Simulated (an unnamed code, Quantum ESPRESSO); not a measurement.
# Angle-resolved view of monolayer H-MoS2, part 2 of 3

How far below the vacuum do the levels of monolayer H-MoS2 lie, and where along the normal do they sit?

From the literature, measured:
- Band energy, valence band maximum at K above that at Gamma: 0.16 eV (scanning tunnelling spectroscopy; monolayer grown on HOPG; 77 K; Difference of STS thresholds assigned to K and Gamma; monolayer on graphite). “Determination of band alignment in the single-layer MoS2/WSe2 heterojunction”, 2015, pmc:4518320.
- Spin–orbit splitting, valence band splitting at K: 144 meV (ARPES, EDC fit, hv=31 eV; MBE-grown epitaxial monolayer islands on graphene/Ir(111); 20 K; From a fit to the energy distribution curve at K; supported on graphene/Ir(111)). “Narrow photoluminescence peak of epitaxial MoS2 on graphene/Ir(111)”, 2018, arxiv:1809.01886.
- Band energy, valence band at K above valence band at Gamma: 0.16 eV (scanning tunnelling spectroscopy; monolayer grown on HOPG; 77 K; difference of STS thresholds assigned to K and Gamma; monolayer on graphite). “Determination of band alignment in the single layer MoS2/WSe2 heterojunction”, 2014, arxiv:1406.5137.

The unnamed code and Quantum ESPRESSO 7.5; DFT, PBE, plane-wave PAW, default files, scalar-relativistic (the session's first sound run).

So far, ionisation potential, upper face (eV): step 3 (relaxation) 5.92.

## Step 4: Bands by layer (continued)

The DOS has structure finer than the step of the table below, so its rows give means over 0.5 eV, whole bins alone (the curve runs from -15.9 to 6.37 eV). Peaks (eV: height): total -12.13: 5.03, -3.83: 4.91, -3.23: 5.27, 2.67: 4.93; S 3p -5.03: 2.65, -3.83: 2.98, -3.23: 3.33, -1.73: 2.75; Mo 4d -3.23: 1.71, -0.73: 1.94, 2.27: 3.13, 2.67: 2.93; S 3s -12.13: 4.05; Mo 5s -13.83: 0.236, -13.43: 0.235, -13.03: 0.220, -3.83: 0.220.

* holds the states left over by the projection beside any projected weight of its own. DOS against E, zero at the valence-band maximum; means over each step; values in states/eV/cell:

| E (eV) | total | S 3p | Mo 4d | S 3s | Mo 5s | Mo 5p* |
| --- | --- | --- | --- | --- | --- | --- |
| -15.0 | 0 | 0 | 0 | 0 | 0 | 0 |
| -14.5 | 0.0124 | 2.0e-4 | 2.8e-5 | 0.00683 | 0.00531 | 1.0e-5 |
| -14.0 | 0.417 | 0.00971 | 0.00256 | 0.239 | 0.164 | 0.00144 |
| -13.5 | 0.557 | 0.0212 | 0.0101 | 0.351 | 0.170 | 0.00460 |
| -13.0 | 0.980 | 0.0368 | 0.0373 | 0.752 | 0.140 | 0.0121 |
| -12.5 | 2.81 | 0.0895 | 0.280 | 2.29 | 0.109 | 0.0320 |
| -12.0 | 3.20 | 0.0538 | 0.511 | 2.58 | 0.0299 | 0.0226 |
| -11.5 | 0.0240 | 2.2e-4 | 0.00438 | 0.0193 | 2.8e-5 | 1.2e-4 |
| -11.0 | 0 | 0 | 0 | 0 | 0 | 0 |
| -10.5 | 0 | 0 | 0 | 0 | 0 | 0 |
| -10.0 | 0 | 0 | 0 | 0 | 0 | 0 |
| -9.5 | 0 | 0 | 0 | 0 | 0 | 0 |
| -9.0 | 0 | 0 | 0 | 0 | 0 | 0 |
| -8.5 | 0 | 0 | 0 | 0 | 0 | 0 |
| -8.0 | 0 | 0 | 0 | 0 | 0 | 0 |
| -7.5 | 0 | 0 | 0 | 0 | 0 | 0 |
| -7.0 | 0 | 0 | 0 | 0 | 0 | 0 |
| -6.5 | 0 | 0 | 0 | 0 | 0 | 0 |
| -6.0 | 0.241 | 0.160 | 0.0511 | 0.00841 | 0.0173 | 0.00411 |
| -5.5 | 2.14 | 1.29 | 0.656 | 0.0557 | 0.0962 | 0.0354 |
| -5.0 | 3.06 | 1.87 | 1.02 | 0.0594 | 0.0607 | 0.0543 |
| -4.5 | 0.952 | 0.647 | 0.256 | 0.0290 | 0.00504 | 0.0144 |
| -4.0 | 3.04 | 1.83 | 0.829 | 0.220 | 0.0946 | 0.0646 |
| -3.5 | 2.55 | 1.57 | 0.743 | 0.133 | 0.0664 | 0.0434 |
| -3.0 | 3.14 | 1.92 | 1.11 | 0.0494 | 0.00976 | 0.0504 |
| -2.5 | 1.72 | 0.978 | 0.684 | 0.0173 | 0.00831 | 0.0359 |
| -2.0 | 2.95 | 1.93 | 0.879 | 0.0847 | 0.00478 | 0.0494 |
| -1.5 | 2.79 | 2.11 | 0.539 | 0.0625 | 0.0110 | 0.0629 |
| -1.0 | 2.51 | 1.55 | 0.855 | 0.0306 | 0.0194 | 0.0563 |
| -0.5 | 2.27 | 0.713 | 1.46 | 0.0277 | 0.0190 | 0.0512 |
| 0.0 | 0.637 | 0.177 | 0.439 | 0.00577 | 0.00287 | 0.0118 |
| 0.5 | 5.8e-4 | 1.2e-4 | 4.5e-4 | 0 | 0 | 6.3e-6 |
| 1.0 | 0 | 0 | 0 | 0 | 0 | 0 |
| 1.5 | 0.0314 | 0.00675 | 0.0225 | 1.1e-4 | 0.00134 | 7.1e-4 |
| 2.0 | 2.43 | 0.806 | 1.49 | 0.0212 | 0.0257 | 0.0812 |
| 2.5 | 4.42 | 1.44 | 2.73 | 0.0744 | 0.0463 | 0.128 |
| 3.0 | 3.36 | 1.17 | 1.89 | 0.0996 | 0.0333 | 0.158 |
| 3.5 | 1.89 | 0.751 | 0.949 | 0.0669 | 0.00394 | 0.115 |
| 4.0 | 1.74 | 0.803 | 0.779 | 0.0611 | 6.3e-7 | 0.0929 |
| 4.5 | 1.77 | 0.774 | 0.823 | 0.0996 | 0 | 0.0776 |
| 5.0 | 0.373 | 0.130 | 0.193 | 0.0385 | 3.2e-4 | 0.0116 |
| 5.5 | 0.314 | 0.00420 | 0.00556 | 0.0102 | 0.0159 | 0.278 |
| 6.0 | 0.822 | 0.0107 | 0.0113 | 0.0116 | 0.0506 | 0.737 |

Sums over each group's atoms; a table of it gives point samples, which can step over narrow peaks. Table of DOS of the group by E, zero at the valence-band maximum; values in states/eV:

| E (eV) | layer 2: Mo 4d | layer 1: S 3p | layer 3: S 3p | layer 1: S 3s | layer 3: S 3s | layer 2: Mo 5s |
| --- | --- | --- | --- | --- | --- | --- |
| -15 | 0 | 0 | 0 | 0 | 0 | 0 |
| -14 | 0.00253 | 0.00505 | 0.00505 | 0.129 | 0.129 | 0.179 |
| -13 | 0.0349 | 0.0192 | 0.0192 | 0.367 | 0.367 | 0.154 |
| -12 | 0.578 | 0.0265 | 0.0265 | 1.41 | 1.41 | 0.0249 |
| -11 | 0 | 0 | 0 | 0 | 0 | 0 |
| -10 | 0 | 0 | 0 | 0 | 0 | 0 |
| -9 | 0 | 0 | 0 | 0 | 0 | 0 |
| -8 | 0 | 0 | 0 | 0 | 0 | 0 |
| -7 | 0 | 0 | 0 | 0 | 0 | 0 |
| -6 | 0.0319 | 0.0529 | 0.0529 | 0.00272 | 0.00272 | 0.0116 |
| -5 | 1.14 | 1.04 | 1.04 | 0.0314 | 0.0314 | 0.0658 |
| -4 | 0.886 | 0.953 | 0.953 | 0.114 | 0.114 | 0.0903 |
| -3 | 1.13 | 0.968 | 0.968 | 0.0223 | 0.0223 | 0.00797 |
| -2 | 0.887 | 0.925 | 0.925 | 0.0434 | 0.0434 | 0.00279 |
| -1 | 0.785 | 0.819 | 0.819 | 0.0138 | 0.0138 | 0.0194 |
| 0 | 0.402 | 0.0803 | 0.0803 | 0.00242 | 0.00242 | 0.00244 |
| 1 | 0 | 0 | 0 | 0 | 0 | 0 |
| 2 | 1.45 | 0.410 | 0.410 | 0.0111 | 0.0111 | 0.0278 |
| 3 | 1.97 | 0.596 | 0.596 | 0.0533 | 0.0533 | 0.0360 |
| 4 | 0.764 | 0.390 | 0.390 | 0.0309 | 0.0309 | 0 |
| 5 | 0.194 | 0.0639 | 0.0639 | 0.0195 | 0.0195 | 8.1e-5 |
| 6 | 0.0115 | 0.00523 | 0.00523 | 0.00573 | 0.00573 | 0.0461 |

This run's widths, added to any smearing of the DOS itself: Gaussian 0.1 eV, Lorentzian 0.1 eV plus 0.08 an eV of depth. Intensity against binding energy, zero at the valence-band maximum; values in % of the maximum within 13 eV:

| binding energy (eV) | 21.2 eV | 100 eV | 1486.7 eV | 5950 eV |
| --- | --- | --- | --- | --- |
| -1.0 | 1.83 | 1.81 | 2.17 | 1.06 |
| -0.5 | 3.43 | 2.89 | 3.81 | 1.74 |
| 0.0 | 28.2 | 13.9 | 27.7 | 11.1 |
| 0.5 | 89.8 | 45.9 | 88.1 | 35.2 |
| 1.0 | 63.4 | 74.8 | 70.8 | 29.4 |
| 1.5 | 54.3 | 85.7 | 66.0 | 28.7 |
| 2.0 | 68.9 | 84.0 | 79.3 | 34.4 |
| 2.5 | 54.5 | 53.6 | 59.1 | 24.5 |
| 3.0 | 73.1 | 78.3 | 81.0 | 34.3 |
| 3.5 | 59.8 | 73.3 | 72.2 | 35.1 |
| 4.0 | 57.7 | 74.1 | 72.5 | 37.3 |
| 4.5 | 35.5 | 44.4 | 42.3 | 19.8 |
| 5.0 | 58.2 | 65.9 | 66.3 | 29.6 |
| 5.5 | 42.0 | 48.8 | 48.8 | 22.9 |
| 6.0 | 13.7 | 17.4 | 16.9 | 8.56 |
| 6.5 | 5.07 | 6.65 | 6.89 | 3.88 |
| 7.0 | 2.77 | 3.96 | 4.39 | 2.84 |
| 7.5 | 1.80 | 2.94 | 3.51 | 2.61 |
| 8.0 | 1.28 | 2.53 | 3.26 | 2.73 |
| 8.5 | 0.970 | 2.44 | 3.38 | 3.11 |
| 9.0 | 0.763 | 2.60 | 3.85 | 3.82 |
| 9.5 | 0.619 | 3.07 | 4.79 | 5.01 |
| 10.0 | 0.513 | 4.01 | 6.54 | 7.09 |
| 10.5 | 0.433 | 5.93 | 9.98 | 11.1 |
| 11.0 | 0.370 | 10.3 | 17.7 | 19.9 |
| 11.5 | - | 21.9 | 38.2 | 43.0 |
| 12.0 | - | 44.8 | 78.3 | 88.6 |
| 12.5 | - | 47.2 | 81.1 | 93.6 |
| 13.0 | - | 31.0 | 52.3 | 62.0 |
| 13.5 | - | 18.6 | 31.2 | 38.0 |
| 14.0 | - | 11.4 | 19.1 | 23.6 |
| 14.5 | - | 6.54 | 10.9 | 13.4 |
| 15.0 | - | 3.93 | 6.54 | 7.87 |
| 15.5 | - | 2.63 | 4.37 | 5.18 |

Maxima picked by a test of local sharpness, so broad peaks and shoulders can be missing; peaks within 0.45 eV of a curve's cut are left out. Valence peaks, by row:

| photon energy (eV) | binding energy (eV) | height (% of the maximum within 13 eV) | main shell | its share (%) |
| --- | --- | --- | --- | --- |
| 21.2 | 5.11 | 61.09 | Mo 4d | 75.48 |
| 21.2 | 3.81 | 64.99 | Mo 4d | 72 |
| 21.2 | 3.16 | 82.7 | Mo 4d | 75.33 |
| 21.2 | 1.91 | 71.42 | Mo 4d | 70.59 |
| 21.2 | 0.7099 | 100 | Mo 4d | 89.38 |
| 100 | 12.26 | 50.52 | S 3s | 91.97 |
| 100 | 5.11 | 68.04 | S 3p | 86.62 |
| 100 | 3.81 | 85.53 | S 3p | 83.63 |
| 100 | 3.21 | 92.8 | S 3p | 86.79 |
| 100 | 1.71 | 100 | S 3p | 90.14 |
| 100 | 1.01 | 76.15 | S 3p | 89.89 |
| 1487 | 12.26 | 87.69 | S 3s | 85.31 |
| 1487 | 5.11 | 69.27 | Mo 4d | 59.53 |
| 1487 | 3.81 | 82.89 | Mo 4d | 50.46 |
| 1487 | 3.16 | 93.21 | Mo 4d | 59.71 |
| 1487 | 1.86 | 84.08 | Mo 4d | 52.39 |
| 1487 | 0.7599 | 100 | Mo 4d | 78.73 |
| 5950 | 12.26 | 100 | S 3s | 93.55 |
| 5950 | 5.11 | 30.99 | Mo 4d | 49.4 |
| 5950 | 3.81 | 43.7 | Mo 4d | 35.54 |
| 5950 | 3.21 | 40.72 | Mo 4d | 50.24 |
| 5950 | 1.81 | 37 | Mo 4d | 43.19 |
| 5950 | 0.7599 | 40.66 | Mo 4d | 71.9 |

From the valence-band maximum. Table of planar mean, electrostatic potential by z:

z (Å), planar mean, electrostatic potential (eV) and a bar from the least value:
```
        0        5.9 ##############################
        1        5.9 ##############################
        2        5.9 ##############################
        3        5.9 ##############################
        4        5.9 ##############################
        5        5.9 ##############################
        6        5.4 #############################
        7       -4.0 ##################
        8       -6.7 ###############
        9      -18.5 
       10       -6.3 ###############
       11       -5.3 ################
       12        5.3 #############################
       13        5.9 ##############################
       14        5.9 ##############################
       15        5.9 ##############################
       16        5.9 ##############################
       17        5.9 ##############################
```

Shapes are the site's partial DOS without matrix elements, which overweights lines from ligand s bands. Intensity against emission energy less the core level's binding energy, zero at the valence-band maximum; read off at these points; values in % of the unpolarised maximum:

| emission energy less the core level's binding energy (eV) | S K-beta | S K-beta, E along x | S K-beta, E along y | S K-beta, E along z | S L2,3 | Mo L-beta2 |
| --- | --- | --- | --- | --- | --- | --- |
| -15.50 | 0.653 | 0.633 | 0.633 | 0.692 | 4.61 | 3.85 |
| -15.00 | 0.791 | 0.760 | 0.760 | 0.854 | 7.01 | 4.74 |
| -14.50 | 1.01 | 0.960 | 0.960 | 1.12 | 11.9 | 6.01 |
| -14.00 | 1.36 | 1.29 | 1.29 | 1.51 | 21.3 | 7.85 |
| -13.50 | 1.83 | 1.76 | 1.76 | 1.99 | 35.3 | 10.5 |
| -13.00 | 2.39 | 2.32 | 2.32 | 2.52 | 60.1 | 13.7 |
| -12.50 | 2.79 | 2.69 | 2.69 | 2.98 | 93.2 | 16.6 |
| -12.00 | 2.57 | 2.42 | 2.42 | 2.87 | 88.4 | 17.1 |
| -11.50 | 2.04 | 1.94 | 1.94 | 2.24 | 42.0 | 15.1 |
| -11.00 | 1.76 | 1.72 | 1.72 | 1.84 | 18.9 | 12.3 |
| -10.50 | 1.74 | 1.74 | 1.74 | 1.75 | 10.3 | 10.4 |
| -10.00 | 1.88 | 1.90 | 1.90 | 1.83 | 6.46 | 9.42 |
| -9.50 | 2.14 | 2.19 | 2.19 | 2.04 | 4.44 | 9.24 |
| -9.00 | 2.55 | 2.63 | 2.63 | 2.38 | 3.26 | 9.73 |
| -8.50 | 3.14 | 3.28 | 3.28 | 2.88 | 2.51 | 10.9 |
| -8.00 | 4.06 | 4.27 | 4.27 | 3.63 | 2.01 | 12.9 |
| -7.50 | 5.53 | 5.90 | 5.90 | 4.80 | 1.69 | 16.2 |
| -7.00 | 8.20 | 8.89 | 8.89 | 6.83 | 1.49 | 21.4 |
| -6.50 | 13.9 | 15.3 | 15.3 | 10.9 | 1.48 | 29.9 |
| -6.00 | 27.8 | 31.4 | 31.4 | 20.6 | 2.11 | 42.9 |
| -5.50 | 52.8 | 58.9 | 58.9 | 40.4 | 3.92 | 58.6 |
| -5.00 | 66.4 | 73.2 | 73.2 | 52.7 | 4.54 | 70.5 |
| -4.50 | 62.5 | 64.9 | 64.9 | 57.7 | 4.41 | 78.0 |
| -4.00 | 77.8 | 68.4 | 68.4 | 96.6 | 12.1 | 86.7 |
| -3.73 | 85.0 | 75.3 | 75.3 | 104 | 13.8 | 91.7 |
| -3.50 | 87.5 | 83.0 | 83.0 | 96.3 | 9.38 | 95.4 |
| -3.23 | 90.1 | 92.6 | 92.6 | 84.9 | 6.83 | 98.5 |
| -3.13 | 89.0 | 93.2 | 93.2 | 80.6 | 5.92 | 99.2 |
| -3.00 | 85.3 | 90.5 | 90.5 | 75.0 | 4.48 | 99.7 |
| -2.50 | 75.7 | 77.9 | 77.9 | 71.3 | 2.53 | 99.6 |
| -2.00 | 93.0 | 83.5 | 83.5 | 112 | 5.97 | 98.4 |
| -1.73 | 99.9 | 85.9 | 85.9 | 128 | 6.65 | 97.5 |
| -1.63 | 99.4 | 85.1 | 85.1 | 128 | 5.79 | 97.2 |
| -1.50 | 96.6 | 82.2 | 82.2 | 125 | 4.56 | 97.1 |
| -1.00 | 77.6 | 64.0 | 64.0 | 105 | 2.67 | 98.8 |
| -0.50 | 48.0 | 39.9 | 39.9 | 64.2 | 2.32 | 93.5 |
| 0.00 | 23.1 | 18.9 | 18.9 | 31.5 | 0.787 | 71.0 |
| 0.50 | 10.3 | 8.82 | 8.82 | 13.3 | 0.351 | 45.9 |
| 1.00 | 6.20 | 5.45 | 5.45 | 7.69 | 0.294 | 29.6 |

Sums over each group's atoms; left-over states aren't shared out by site. Site centres, by row:

| group | element | shell | occupied states | centre of occupied part (eV) | centre up to the window's top (eV) |
| --- | --- | --- | --- | --- | --- |
| layer 1 | S | 3s | 1.756 | -11.46 | -10.46 |
| layer 1 | S | 3p | 4.238 | -3.118 | -1.485 |
| layer 2 | Mo | 5s | 0.5169 | -9.56 | -6.54 |
| layer 2 | Mo | 4d | 5.185 | -3.435 | -0.4581 |
| layer 3 | S | 3s | 1.756 | -11.46 | -10.46 |
| layer 3 | S | 3p | 4.238 | -3.118 | -1.485 |

Broadened DOS, unweighted empty DOS against E, zero at the valence-band maximum; read off at these points:

E (eV), broadened DOS, unweighted empty DOS (states/eV/cell) and a bar:
```
    -0.93       0.00 
    -0.73       0.00 
    -0.53       0.00 
    -0.43       0.00 
    -0.23       0.00 
    -0.03       0.00 
     0.17       0.00 
     0.37       0.00 
     0.47       0.00 
     0.67       0.00 
     0.87       0.00 
     1.07       0.00 
     1.27       0.01 
     1.47       0.09 #
     1.57       0.22 ##
     1.77       0.87 ######
     1.97       2.15 ###############
     2.17       3.45 ########################
     2.37       4.14 #############################
     2.47       4.26 ##############################
     2.57       4.28 ##############################
     2.67       4.20 #############################
     2.87       3.82 ###########################
     3.07       3.20 ######################
     3.27       2.57 ##################
     3.37       2.30 ################
     3.57       1.84 #############
     3.77       1.60 ###########
     3.97       1.67 ############
     4.17       1.93 ##############
     4.27       2.01 ##############
     4.37       1.96 ##############
     4.47       1.79 #############
     4.67       1.21 ########
     4.87       0.68 #####
     5.07       0.32 ##
     5.27       0.20 #
     5.37       0.23 ##
     5.57       0.41 ###
     5.77       0.63 ####
```

Recipe: projected DOS times atomic cross section and asymmetry factor (unpolarised light, 45° from the beam), occupied states only, Fermi edge at 20 K, a Lorentzian width of 0.1 eV growing by 0.08 eV per eV of binding energy, and a resolution of 0.1 eV. Each atom is damped by exp[−depth/(λ cos θ)], θ = 30° from the normal, λ from the universal curve. Curves are cut 10 eV under the photon energy, above any shell that the free atom's threshold puts out of reach, or at the lower edge of the window: 11.1 eV at 21.2 eV, 16 eV at 100 eV, 16 eV at 1486.7 eV and 16 eV at 5950 eV. A star in tables and legends marks shells that hold the states left over by the projection (1.1 % of the filled ones), a stand-in for orbitals that the files don't project on. Matrix elements of the solid and inelastic losses aren't modelled, nor non-dipole terms, which matter above 3 keV.

Share of each shell in the spectrum's area (%), by photon energy:

| shell | 21.2 eV | 100 eV | 1486.7 eV | 5950 eV |
| --- | --- | --- | --- | --- |
| S 3s | 0.0 | 23.2 | 31.3 | 58.0 |
| S 3p | 23.5 | 67.7 | 22.7 | 13.2 |
| Mo 5s | 0.0 | 0.4 | 1.0 | 3.7 |
| Mo 4d | 76.5 | 8.6 | 44.8 | 24.7 |

Cross sections used, in Mb an electron:

| shell | 21.2 eV | 100 eV | 1486.7 eV | 5950 eV |
| --- | --- | --- | --- | --- |
| S 3s | - | 0.12 | 9.8e-4 | 3.4e-5 |
| S 3p | 1.1 | 0.13 | 2.5e-4 | 2.5e-6 |
| Mo 5s | 0.022 | 0.014 | 2.2e-4 | 1.5e-5 |
| Mo 4d | 5.0 | 0.021 | 8.4e-4 | 8.0e-6 |

Regions along c: top from 10.2 to 14.6 Å, middle from 8.4 to 9.6 Å.

States with weight above 0.08 nearest the zero at K of the zone, within the window kept, -5.8 to 4.2 eV (levels that the program groups as degenerate share a row):

| E (eV) | weight, total | weight, top | weight, middle |
| --- | --- | --- | --- |
| -5.49 | 1.00 | 0.24 | 0.19 |
| -4.65 | 1.00 | 0.33 | 0.07 |
| -4.12 | 1.00 | 0.28 | 0.19 |
| -3.55 | 1.00 | 0.25 | 0.35 |
| -2.92 | 1.00 | 0.40 | 0.04 |
| -2.20 | 1.00 | 0.28 | 0.21 |
| 0.00 | 1.00 | 0.09 | 0.70 |
| 1.78 | 1.00 | 0.05 | 0.61 |
| 3.03 | 1.00 | 0.25 | 0.37 |
| 3.62 | 1.00 | 0.12 | 0.63 |

States with weight above 0.08 nearest the zero at Γ of the zone, within the window kept, -5.8 to 4.2 eV (levels that the program groups as degenerate share a row):

| E (eV) | weight, total | weight, top | weight, middle |
| --- | --- | --- | --- |
| -5.68 | 1.00 | 0.21 | 0.41 |
| -2.57 | 2.00 | 0.22 | 1.13 |
| -1.86 | 1.00 | 0.31 | 0.08 |
| -1.45 | 2.00 | 0.36 | 0.63 |
| -0.09 | 1.00 | 0.20 | 0.32 |
| 2.84 | 2.00 | 0.51 | 0.53 |
| 3.08 | 2.00 | 0.61 | 0.62 |

States with weight above 0.08 nearest the zero at M of the zone, within the window kept, -5.8 to 4.2 eV (levels that the program groups as degenerate share a row):

| E (eV) | weight, total | weight, top | weight, middle |
| --- | --- | --- | --- |
| -5.85 | 1.00 | 0.29 | 0.17 |
| -4.87 | 1.00 | 0.34 | 0.10 |
| -4.11 | 1.00 | 0.22 | 0.39 |
| -3.15 | 1.00 | 0.20 | 0.26 |
| -1.93 | 1.00 | 0.32 | 0.15 |
| -0.90 | 1.00 | 0.33 | 0.12 |
| -0.64 | 1.00 | 0.16 | 0.42 |
| 2.35 | 1.00 | 0.04 | 0.84 |
| 2.85 | 1.00 | 0.08 | 0.62 |
| 3.91 | 1.00 | 0.19 | 0.33 |

The largest force component on a free atom is 0.100 eV/Å. The relaxation held a dispersion term that this run leaves out, so the two needn't agree; the term doesn't enter the levels.

## Step 5: With spin–orbit coupling

This step: DFT, PBE, plane-wave PAW, default files, with spin-orbit coupling (unnamed code).

Spin–orbit coupling splits and shifts levels of heavy atoms, so the bands are solved again with spinors.

input.yaml

```yaml
crystal:
  lattice:
    - [3.1532989578, 0.0, 0.0]
    - [-1.5766494789, 2.7308370032, 0.0]
    - [0.0, 0.0, 18.08115]
  atoms:
    - { symbol: S, position: [0.0, 0.0, 0.5866639831] }
    - { symbol: Mo, position: [0.6666666667, 0.3333333333, 0.4999369424] }
    - { symbol: S, position: [0.0, 0.0, 0.4132290075] }
kpoints:
  mp_grid: { grid: [12, 12, 1] }
  band_path:
    path:
      - [0.3333333333333, 0.3333333333333, 0.0]
      - [0.0, 0.0, 0.0]
      - [0.5, 0.0, 0.0]
      - [0.3333333333333, 0.3333333333333, 0.0]
    npoints: 20
scf:
  occupations: { method: fermi_dirac, width: 0.02 }
  n_extra_bands: 16
hamiltonian:
  xc: pbe
  pseudopotentials: { kind: paw_fr }
output:
  forces: true
  write_potential: true
  volumetric_format: []
  fatbands: true
magnetization:
  noncollinear: true
  spin_orbit: true
```

Launch:

```
dft run input.yaml --threads 8 --pin off --max-ram 14336MiB --backend cpu --events-out ev --progress --plain --runs-dir out
```

The job ended after 21 s (8 threads of Arm Neoverse V2, shared host; peak memory 1.2 GiB).

Numbers from this step:

| Item | Value |
| --- | --- |
| free energy | -6763.9850 eV |
| Fermi energy | 0.5552 eV |
| gap on the k-mesh | 1.702 eV |
| gap on the path | 1.702 eV |
| least direct gap on the path | 1.702 eV |
| valence top on path | 0 eV |
| ionisation potential, upper face | 5.844 eV |
| upper vacuum level less the lowest empty level (Kohn–Sham affinity) | 4.142 eV |
| ionisation potential, lower face | 5.844 eV |

Electronic bands along the path, in eV, zero at the valence-band maximum; v1 is the highest filled band, c1 the lowest empty one:

| point | v4 | v3 | v2 | v1 | c1 | c2 | c3 | c4 |
| --- | --- | --- | --- | --- | --- | --- | --- | --- |
| K | -2.29 | -2.27 | -0.15 | 0.00 | 1.70 | 1.71 | 2.94 | 2.98 |
| halfway | -1.14 | -1.11 | -0.91 | -0.83 | 1.82 | 1.88 | 2.45 | 2.46 |
| Γ | -1.48 | -1.48 | -0.15 | -0.15 | 2.72 | 2.72 | 2.80 | 2.80 |
| halfway | -1.43 | -1.43 | -0.83 | -0.83 | 2.08 | 2.08 | 2.34 | 2.34 |
| M | -0.98 | -0.98 | -0.71 | -0.71 | 2.27 | 2.27 | 2.78 | 2.78 |
| halfway | -2.01 | -2.00 | -0.43 | -0.32 | 2.13 | 2.18 | 2.98 | 3.13 |
| K | -2.29 | -2.27 | -0.15 | 0.00 | 1.70 | 1.71 | 2.94 | 2.98 |

The two runs compared:

| quantity | this run | base run | difference |
| --- | --- | --- | --- |
| ionisation potential, upper face (eV) | 5.8437 | 5.9188 | -0.0751 |
| upper vacuum level less the lowest empty level (Kohn–Sham affinity) (eV) | 4.1416 | 4.1388 | 0.00280 |
| gap on the k-mesh (eV) | 1.7020 | 1.7800 | -0.0780 |

The two runs differ clearly in the gap on the k-mesh: 1.70 eV against 1.78 eV.

(Part 2 of 3 ends here.)

[Logs are printed without paths, hosts, clocks, repeated set-up lines and the standing remarks that a program may print on its own settings, such as how far it seeks lower states.]

[Hosts, paths, dates, database ids (printed as entryN), source tags and the programs' standing remarks are cut or masked in the printed files.]

[Maps of the electrostatic potential energy from the unnamed code leave out the sawtooth potential of an applied field or a dipole correction, so their vacuum need not be flat; work functions include it.]
